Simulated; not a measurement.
**Preparing CaC2 (C2/c) as a host crystal**

Before any defect goes in: CaC2 (C2/c) at rest, and how it screens a charge.

Method: plane-wave PAW DFT, PBEsol; relaxation of the host's cell and atoms, in the first sound run; inputs show where later runs differ.

### 1. The structure

The structure is monoclinic, space group C2/c (No. 15). The conventional cell has a = 6.596 Å, b = 4.163 Å, c = 7.384 Å, α = 90.00°, β = 107.32°, γ = 90.00°. Nearest to Ca lie 8 C at 2.57 to 2.80 Å. C has 1 C at 1.25 Å and 4 Ca at 2.57 to 2.80 Å nearest. Farther neighbours are not listed.

### 2. Host cell relaxation

Lattice and positions are set free, within the symmetry that the program keeps.

Contents of cell/input.yaml:

```yaml
crystal:
  lattice:
    - [3.2978278, -2.0812861, 0.0]
    - [3.2978278, 2.0812861, 0.0]
    - [-2.1979914, 0.0, 7.0493798]
  atoms:
    - { symbol: Ca, position: [0.17451595, 0.82548405, 0.75] }
    - { symbol: Ca, position: [0.82548405, 0.17451595, 0.25] }
    - { symbol: C, position: [0.4207051, 0.1396728, 0.56011691] }
    - { symbol: C, position: [0.8603272, 0.5792949, 0.93988309] }
    - { symbol: C, position: [0.1396728, 0.4207051, 0.06011691] }
    - { symbol: C, position: [0.5792949, 0.8603272, 0.43988309] }
basis:
  ecutwfc: 420
  xc_grid: 2
hamiltonian:
  xc: pbesol
kpoints:
  mp_grid: { grid: [8, 8, 4] }
scf:
  occupations: { method: fixed }
  max_iter: 100
relax:
  f_tol: 0.005
  max_steps: 60
  cell: {}
output:
  forces: true
  stress: true
checkpoint:
  write: "../cell.run"
  compress: false
  write_wavefunctions: false
  write_every: 100000
```

Run with:

```bash
dft run input.yaml --threads 2 --pin off --max-ram 3768MiB --backend cpu --events-out ev --progress --plain --runs-dir out
```

Numbers of over 12 decimals in the logs are rounded to 6 here.

The program printed:

```text
[... repeated set-up lines and file paths are left out, and long positions are rounded to six places ...]
Engine: dft, x86_64-unknown-linux-gnu
Pseudopotentials: kind: paw
Pseudopotential: Ca, paw, valence charge 10, recommended cutoff 420 eV (normal), Ca.paw
Pseudopotential: C, paw, valence charge 4, recommended cutoff 420 eV (normal), C.paw
Functional definition: PBEsol
  exchange = pbesol_x
  correlation = pbesol_c
Crystal: 6 atoms, lattice volume = 96.770 Å³
Basis set: ecut = 420 eV, 1885 PW (Γ), exchange–correlation on 54×54×100 points (8 copies of the dense FFT grid, shifted against one another)
Bands: 24, of which v1, the nominal top of the filled ones, is band 18 counted from 1 (17 counted from 0)
Symmetry: 4 space group operations
Space group: C2/c (ITA 15), of the structure as read, at distance tolerance 4.6e-5 Å
k-points: 78 of 256
Non-local potential: Ca, projectors of the file, l = 0: 3, l = 1: 2, l = 2: 2
Non-local potential: C, projectors of the file, l = 0: 2, l = 1: 2, l = 2: 1
PAW form: soft (Blöchl's): semilocal exchange-correlation on the pseudo side does not see the compensation charge
PAW frozen core: Ca, regenerated for the run's functional, and the local potential with it (the file was generated under x = pbe(κ = 0.804, μ = 0.219515), c = pbe(β = 0.066725))
PAW frozen core: C, regenerated for the run's functional, and the local potential with it (the file was generated under x = pbe(κ = 0.804, μ = 0.219515), c = pbe(β = 0.066725))
PAW one-centre angular grid: Ca, 110 points (default); XC on 64 Gauss nodes
PAW one-centre angular grid: C, 110 points (default); XC on 64 Gauss nodes
Initial density: superposition of atomic densities (neutral atoms: chi_scale 0, normalization atom), corrected by the library's trained network
Initial wavefunctions: pseudopotential atomic-orbital guess
Functional: x = pbesol(κ = 0.804, μ = 0.123457), c = pbesol(β = 0.046)
SCF iter   1: F=—  HF=-4573.796349 eV  |F-HF|=—  |Δ(HF+E_count)|=         —  Δρ=6.21e-3  dr2=4.59e-2  ethr=1.77e-3  ⟨swp⟩=4.2  Hψ=7633  notcnv=0  defer=261
preconditioner: auto → Resta (q_TF=auto, 2.314 Å⁻¹)  ε∞=3.1  [insulator: Δε(μ)=1.822 eV  Ē_g=14.821 eV  n_scr=22 (ndim 8)  ℏωp=21.4 eV  f_vac=0.000  ε∞_Penn≈3.1]
SCF iter   2: F=—  HF=-4573.785681 eV  |F-HF|=—  |Δ(HF+E_count)|=   1.07e-2  Δρ=2.25e-3  dr2=5.57e-3  ethr=1.28e-4  ⟨swp⟩=2.0  Hψ=3118  notcnv=0  defer=310
SCF iter   3: F=—  HF=-4573.785443 eV  |F-HF|=—  |Δ(HF+E_count)|=   2.37e-4  Δρ=5.87e-4  dr2=3.03e-4  ethr=1.55e-5  ⟨swp⟩=3.0  Hψ=3141  notcnv=0  defer=233
automatic band count: iteration 3 solves 23 bands in place of 24: the levels show a gap, and the empty bands left out lie too high to hold charge; the band table lists the bands solved (type scf.n_extra_bands for more)
SCF iter   4: F=—  HF=-4573.785562 eV  |F-HF|=—  |Δ(HF+E_count)|=   1.18e-4  Δρ=9.79e-5  dr2=1.35e-5  ethr=8.42e-7  ⟨swp⟩=2.6  Hψ=2559  notcnv=0  defer=232
SCF iter   5: F=—  HF=-4573.785567 eV  |F-HF|=—  |Δ(HF+E_count)|=   5.61e-6  Δρ=2.57e-5  dr2=5.25e-7  ethr=3.76e-8  ⟨swp⟩=2.2  Hψ=2781  notcnv=0  defer=105
SCF iter   6: F=-4573.785568 eV  HF=-4573.785568 eV  |F-HF|=1.38e-8  |Δ(HF+E_count)|=   5.82e-7  Δρ=4.10e-6  dr2=1.44e-8  ethr=2.78e-10  ⟨swp⟩=5.0  Hψ=6613  notcnv=0
SCF 1 converged in 6 iterations: F = -4573.785568 eV  dr2 = 1.44e-8
  greatest PAW one-centre occupation: 0.996 electrons in one spin orbital (limit 2), on the Ca atom at site 1 (counted from 0), in its partial waves of l = 0
relax step   1: F+E_penalty+E_count = -4573.78556792 eV  Δ(F+E_penalty+E_count) = +0.000e0 eV  max|allowed force component| = 3.985e-1 eV/Å  Δτ_max = 0.0000 Å  P = -1.272 GPa  Ω = 96.770 Å³  (6 SCF iters, dr2 threshold 1.00e-7 eV, accepted)
[... the SCF cycles and remarks between the steps are left out from here to the last step ...]
relax step   2: F+E_penalty+E_count = -4573.79973968 eV  Δ(F+E_penalty+E_count) = -1.417e-2 eV  max|allowed force component| = 5.740e-2 eV/Å  Δτ_max = 0.0174 Å  P = +1.983 GPa  Ω = 90.784 Å³  energy of the carried Pulay correction = +8.123e-3 eV  (6 SCF iters, dr2 threshold 6.00e-7 eV, accepted)
relax step   3: F+E_penalty+E_count = -4573.81328943 eV  Δ(F+E_penalty+E_count) = -1.355e-2 eV  max|allowed force component| = 3.785e-2 eV/Å  Δτ_max = 0.0067 Å  P = +0.007 GPa  Ω = 93.648 Å³  energy of the carried Pulay correction = +4.173e-3 eV  (5 SCF iters, dr2 threshold 6.00e-7 eV, accepted)
relax step   4: F+E_penalty+E_count = -4573.81366652 eV  Δ(F+E_penalty+E_count) = -3.771e-4 eV  max|allowed force component| = 8.360e-3 eV/Å  Δτ_max = 0.0039 Å  P = +0.004 GPa  Ω = 93.550 Å³  energy of the carried Pulay correction = +4.306e-3 eV  (4 SCF iters, dr2 threshold 8.95e-8 eV, accepted)
relax step   5: F+E_penalty+E_count = -4573.81424853 eV  Δ(F+E_penalty+E_count) = -5.820e-4 eV  max|allowed force component| = 4.860e-2 eV/Å  Δτ_max = 0.0072 Å  P = -0.020 GPa  Ω = 93.353 Å³  energy of the carried Pulay correction = +4.574e-3 eV  (5 SCF iters, dr2 threshold 2.99e-8 eV, accepted)
relax step   6: F+E_penalty+E_count = -4573.81443232 eV  Δ(F+E_penalty+E_count) = -1.838e-4 eV  max|allowed force component| = 3.335e-2 eV/Å  Δτ_max = 0.0049 Å  P = -0.020 GPa  Ω = 93.358 Å³  energy of the carried Pulay correction = +4.567e-3 eV  (4 SCF iters, dr2 threshold 1.48e-7 eV, accepted)
relax step   7: F+E_penalty+E_count = -4573.81449164 eV  Δ(F+E_penalty+E_count) = -5.932e-5 eV  max|allowed force component| = 5.960e-4 eV/Å  Δτ_max = 0.0039 Å  P = -0.001 GPa  Ω = 93.402 Å³  energy of the carried Pulay correction = +4.508e-3 eV  (5 SCF iters, dr2 threshold 6.95e-8 eV, accepted)
relax step   8: F+E_penalty+E_count = -4573.81079841 eV  Δ(F+E_penalty+E_count) = +3.693e-3 eV  max|allowed force component| = 1.445e-3 eV/Å  Δτ_max = 0.0000 Å  P = -0.062 GPa  Ω = 93.402 Å³  stress off target by 8.43e-2 GPa  SCF on the basis re-selected at this cell (its energy is not comparable with the rows above)  (5 SCF iters)
relax step   9: F+E_penalty+E_count = -4573.81093480 eV  Δ(F+E_penalty+E_count) = -1.364e-4 eV  max|allowed force component| = 6.873e-3 eV/Å  Δτ_max = 0.0024 Å  P = -0.019 GPa  Ω = 93.331 Å³  energy of the carried Pulay correction = +9.205e-5 eV  (5 SCF iters, dr2 threshold 1.78e-8 eV, accepted)
relax step  10: F+E_penalty+E_count = -4573.81103912 eV  Δ(F+E_penalty+E_count) = -1.043e-4 eV  max|allowed force component| = 1.125e-2 eV/Å  Δτ_max = 0.0029 Å  P = -0.021 GPa  Ω = 93.276 Å³  energy of the carried Pulay correction = +1.675e-4 eV  (5 SCF iters, dr2 threshold 2.95e-9 eV, accepted)
relax step  11: F+E_penalty+E_count = -4573.81105751 eV  Δ(F+E_penalty+E_count) = -1.838e-5 eV  max|allowed force component| = 5.691e-4 eV/Å  Δτ_max = 0.0005 Å  P = -0.002 GPa  Ω = 93.266 Å³  energy of the carried Pulay correction = +1.817e-4 eV  (4 SCF iters, dr2 threshold 7.91e-9 eV, accepted)
iter 1 solved again at ethr=2.34e-7 eV; its pass at ethr=3.10e-3 eV (dr2=8.43e-5 eV) is discarded
SCF iter   1: F=—  HF=-4573.810898 eV  |F-HF|=—  |Δ(HF+E_count)|=         —  Δρ=1.35e-5  dr2=1.79e-8  ethr=2.34e-7  ⟨swp⟩=3.1  Hψ=12353  notcnv=0  defer=312
eigensolver tolerance schedule: the retry pair's looser diagonalisation over-reported the residual by 4718.90 of it (diagonalisation noise at 0.55 of the residual, at the tolerance the schedule requests for it); [...]
SCF iter   2: F=—  HF=-4573.810890 eV  |F-HF|=—  |Δ(HF+E_count)|=   8.79e-6  Δρ=7.08e-6  dr2=5.59e-9  ethr=4.96e-11  ⟨swp⟩=3.1  Hψ=3819  notcnv=0  defer=303
SCF iter   3: F=—  HF=-4573.810890 eV  |F-HF|=—  |Δ(HF+E_count)|=   2.83e-8  Δρ=8.94e-7  dr2=7.23e-10  ethr=1.55e-11  ⟨swp⟩=2.0  Hψ=2516  notcnv=0  defer=303
SCF iter   4: F=—  HF=-4573.810890 eV  |F-HF|=—  |Δ(HF+E_count)|=  1.78e-10  Δρ=3.44e-7  dr2=8.94e-11  ethr=2.01e-12  ⟨swp⟩=2.0  Hψ=2342  notcnv=0  defer=303
SCF iter   5: F=-4573.810890 eV  HF=-4573.810890 eV  |F-HF|=2.73e-12  |Δ(HF+E_count)|=  5.46e-12  Δρ=6.22e-8  dr2=3.41e-12  ethr=1.00e-12  ⟨swp⟩=4.9  Hψ=6007  notcnv=0
SCF 12 converged in 5 iterations: F = -4573.810890 eV  dr2 = 3.41e-12
relax step  12: F+E_penalty+E_count = -4573.81088963 eV  Δ(F+E_penalty+E_count) = +1.679e-4 eV  max|allowed force component| = 5.614e-4 eV/Å  Δτ_max = 0.0000 Å  P = -0.004 GPa  Ω = 93.266 Å³  stress off target by 1.03e-2 GPa  SCF on the basis re-selected at this cell (its energy is not comparable with the rows above)  (5 SCF iters)
basis re-selected at this cell: Δ(F+E_penalty+E_count) = +1.679e-4 eV, ΔP = -0.002 GPa vs the last step (what re-selecting the basis moved, of the pressure what is left beyond the Pulay correction that the steps carried, after the strain that the cell walked [...]
SCF converged after 5 iterations
Free energy (F): -4573.810890 eV
Harris-Foulkes:  -4573.810890 eV  (|F-HF|=2.73e-12)
Internal energy: -4573.810890 eV  (E = F + TS)
E sigma→0 (E₀):  -4573.810890 eV
Fermi energy:    4.615709 eV
--- Per-component energies (eV) ---
  E_band       = -293.776096
  E_kinetic    = 901.479244
  E_local      = -1891.627727  (includes V_loc(G=0)·N_el)
  E_nonlocal   = 241.697612
  E_hartree    = 591.355635
  E_xc         = -459.133699
  E_vxc        = -573.321900  (∫ρ·V_xc dr)
  E_paw        = -2053.429545  (= ΣΔE_a)
  E_vpaw       = -154.714609  (= ΣTr[D̂ρ^β])
  E_aug_tail   = 0.000016  (compensation charges beyond the density's cutoff)
  E_ewald      = -1904.474417
  E_core_change = 0.321991  (= ΣΔE_core)
  E_smearing   = -0.000000  (= −TS)
  E_closure    = 0.000000  (closes the sum)
  Σ components = -4573.810890   (vs F -4573.810890, Δ=0.00e0)
--- Forces (eV/Å), atoms counted from 1 ---
  atom   1  Ca     0.00000000    -0.00056136     0.00000000
  atom   2  Ca    -0.00000000     0.00056136    -0.00000000
  atom   3  C     -0.00008533     0.00002937    -0.00022182
  atom   4  C      0.00008533     0.00002937     0.00022182
  atom   5  C     -0.00008533    -0.00002937    -0.00022182
  atom   6  C      0.00008533    -0.00002937     0.00022182
  max |Σ_I F_I| component: 0.00e0 eV/Å
--- Stress (GPa, compression-positive) ---
       -0.003728       0.000000       0.005830
        0.000000      -0.010332       0.000000
        0.005830       0.000000       0.002315
  P = ⅓ Tr σ = -0.0039 GPa (-0.039 kbar)
--- Relaxed structure (10 steps of the walk, 10 accepted, 2 SCFs on fresh bases) ---
  F+E_penalty+E_count = -4573.81088963 eV   max|allowed force component| = 5.614e-4 eV/Å   (the final SCF, on the basis selected at the relaxed cell)
  cell:  # Å, volume = 93.2661 Å³
    - [3.259823, -2.042065, 0.035441]
    - [3.259823, 2.042065, 0.035441]
    - [-2.096902, 2.4898252367016856e-17, 6.982559]
  atoms:
    - { symbol: Ca, position: [0.171984, 0.828016, 0.750000] }
    - { symbol: Ca, position: [0.828016, 0.171984, 0.25] }
    - { symbol: C, position: [0.424777, 0.145393, 0.560763] }
    - { symbol: C, position: [0.854607, 0.575223, 0.939237] }
    - { symbol: C, position: [0.145393, 0.424777, 0.060763] }
    - { symbol: C, position: [0.575223, 0.854607, 0.439237] }
```

Wall time 26 s (2 threads of Intel Xeon Platinum 8488C (Sapphire Rapids), shared host); peak memory 0.51 GiB; 50 s of CPU time.

The steps of the relaxation:

```
step  energy less that of the first step (eV)  largest force component (eV/Å)  pressure (GPa)  volume (Å³)
   1                                   0.0000                          0.3985           -1.27        96.77
   2                                  -0.0142                          0.0574            1.98        90.78
   3                                  -0.0277                          0.0379            0.01        93.65
   4                                  -0.0281                          0.0084            0.00        93.55
   5                                  -0.0287                          0.0486           -0.02        93.35
   6                                  -0.0289                          0.0334           -0.02        93.36
   7                                  -0.0289                          0.0006            0.00        93.40
   8                                  -0.0252                          0.0014           -0.06        93.40
   9                                  -0.0254                          0.0069           -0.02        93.33
  10                                  -0.0255                          0.0112           -0.02        93.28
  11                                  -0.0255                          0.0006            0.00        93.27
 12*                                  -0.0253                          0.0006            0.00        93.27
```

Relaxation steps marked * repeat the geometry before them on a plane-wave basis chosen anew for their cell, so energy and pressure can jump there. The log counts 2 steps on a newly chosen plane-wave basis, not all of them marked here; energy and pressure can jump at such steps.

Forces are held to the 4 operations that the run works with; a distortion that breaks them can't arise in this run.

```
     cell as run  before   after  change
           a (Å)   3.900   3.847  -1.4 %
           b (Å)   3.900   3.847  -1.4 %
           c (Å)   7.384   7.291  -1.3 %
           α (°)  104.58  103.59  -1.0 %
           β (°)  104.58  103.59  -1.0 %
           γ (°)   64.51   64.13  -0.6 %
volume (Å³/atom)   16.13   15.54  -3.6 %
```

The atoms that moved most (Å, as changes of fractional coordinates times the final cell):

```
atom      dx      dy      dz  length
  C5   0.031  -0.003   0.005   0.031
  C3   0.031   0.003   0.005   0.031
  C4  -0.031   0.003  -0.005   0.031
  C6  -0.031  -0.003  -0.005   0.031
 Ca1   0.000   0.010   0.000   0.010
 Ca2   0.000  -0.010   0.000   0.010
```

The relaxed structure:

```xyz
6
Lattice="3.2598 -2.0421 0.0354 3.2598 2.0421 0.0354 -2.0969 0.0000 6.9826" Properties=species:S:1:pos:R:3 pbc="T T T"
Ca    1.6871    1.3397    5.2724
Ca    2.7356   -1.3397    1.7811
C     0.6828   -0.5705    3.9358
C     2.6915   -0.5705    6.6090
C     1.7312    0.5705    0.4445
C     3.7400    0.5705    3.1177
```

This step gave:

```yaml
pressure: -0.003915 GPa
```

The relaxation ends with a largest force component of 5.6e-4 eV/Å and a pressure of 0.00 GPa.

(Continued in part 2 of 2.)

[Logs are printed without paths, hosts, clocks, repeated set-up lines and the standing remarks that a program may print on its own settings, such as how far it seeks lower states.]

[Hosts, paths, dates, database ids (printed as entryN), source tags and the programs' standing remarks are cut or masked in the printed files.]

[Runs of the host that timed out are not shown.]

[For some hosts the program warned that the k-mesh of the response run may be too coarse for force constants and the static dielectric constant; such warnings are not always shown.]
